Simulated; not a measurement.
# Calculated records

**Electron–phonon scattering in Cs (Im-3m)**

It takes space group Im-3m (No. 229, cubic). The conventional cell has a = 6.159 Å, b = 6.159 Å, c = 6.159 Å, α = 90.00°, β = 90.00°, γ = 90.00°.

```xyz
1
Lattice="-3.0797 3.0797 3.0797 3.0797 -3.0797 3.0797 3.0797 3.0797 -3.0797" Properties=species:S:1:pos:R:3 pbc="T T T"
Cs    0.0000    0.0000    0.0000
```

* method: DFT PBE, scalar-relativistic, plane waves, PAW
* program: unnamed code
* settings of one run: cutoff 420 eV, 9×9×9 k-mesh, Methfessel-Paxton occupations, smearing width 0.2 eV, 12×12×12 scattering mesh, 3×3×3 q-mesh
* cost: 7 runs, 3.8 min in all on 4 threads of Arm Neoverse V1, shared host (the runs of this entry)
* notes: The resistivity is not converged: the component that moves most changes by 10 % between the two finest meshes at 300 K. Rows over the melting point describe no crystal. In the run quoted no mode is imaginary at the wavevectors of the 3×3×3 mesh; wavevectors off that mesh are interpolated. Only scattering by harmonic phonons counts; impurities, grain boundaries and thermal expansion are left out.
* run: PBE, q 3×3×3, k 9×9×9, scattering 12×12×12
* coupling constant λ: 0.228
* log mean phonon energy ħω_log: 1.57 meV
* states at the Fermi level: 0.670 states/eV/spin/cell
* resistivity at 300 K: 32.3 μΩ cm
* Drude plasma energy: 3.04 eV
* resistivity times mean free path: 30.1 × 10⁻¹⁶ Ω m²
* Hall coefficient at 300 K: -65 × 10⁻¹¹ m³/C
* change between its two finest scattering meshes: λ 2 %, resistivity at 300 K 10 %
* time of that run: 3 min

On the last rung that gave a resistivity at the base settings (q 3×3×3, k 9×9×9, scattering 12×12×12), Cs (Im-3m) has λ = 0.23 and a phonon-limited resistivity of 32.3 μΩ cm at 300 K.

[Logs are printed without paths, hosts, clocks, repeated set-up lines and the standing remarks that a program may print on its own settings, such as how far it seeks lower states.]

[Hosts, paths, dates, database ids (printed as entryN), source tags and the programs' standing remarks are cut or masked in the printed files.]
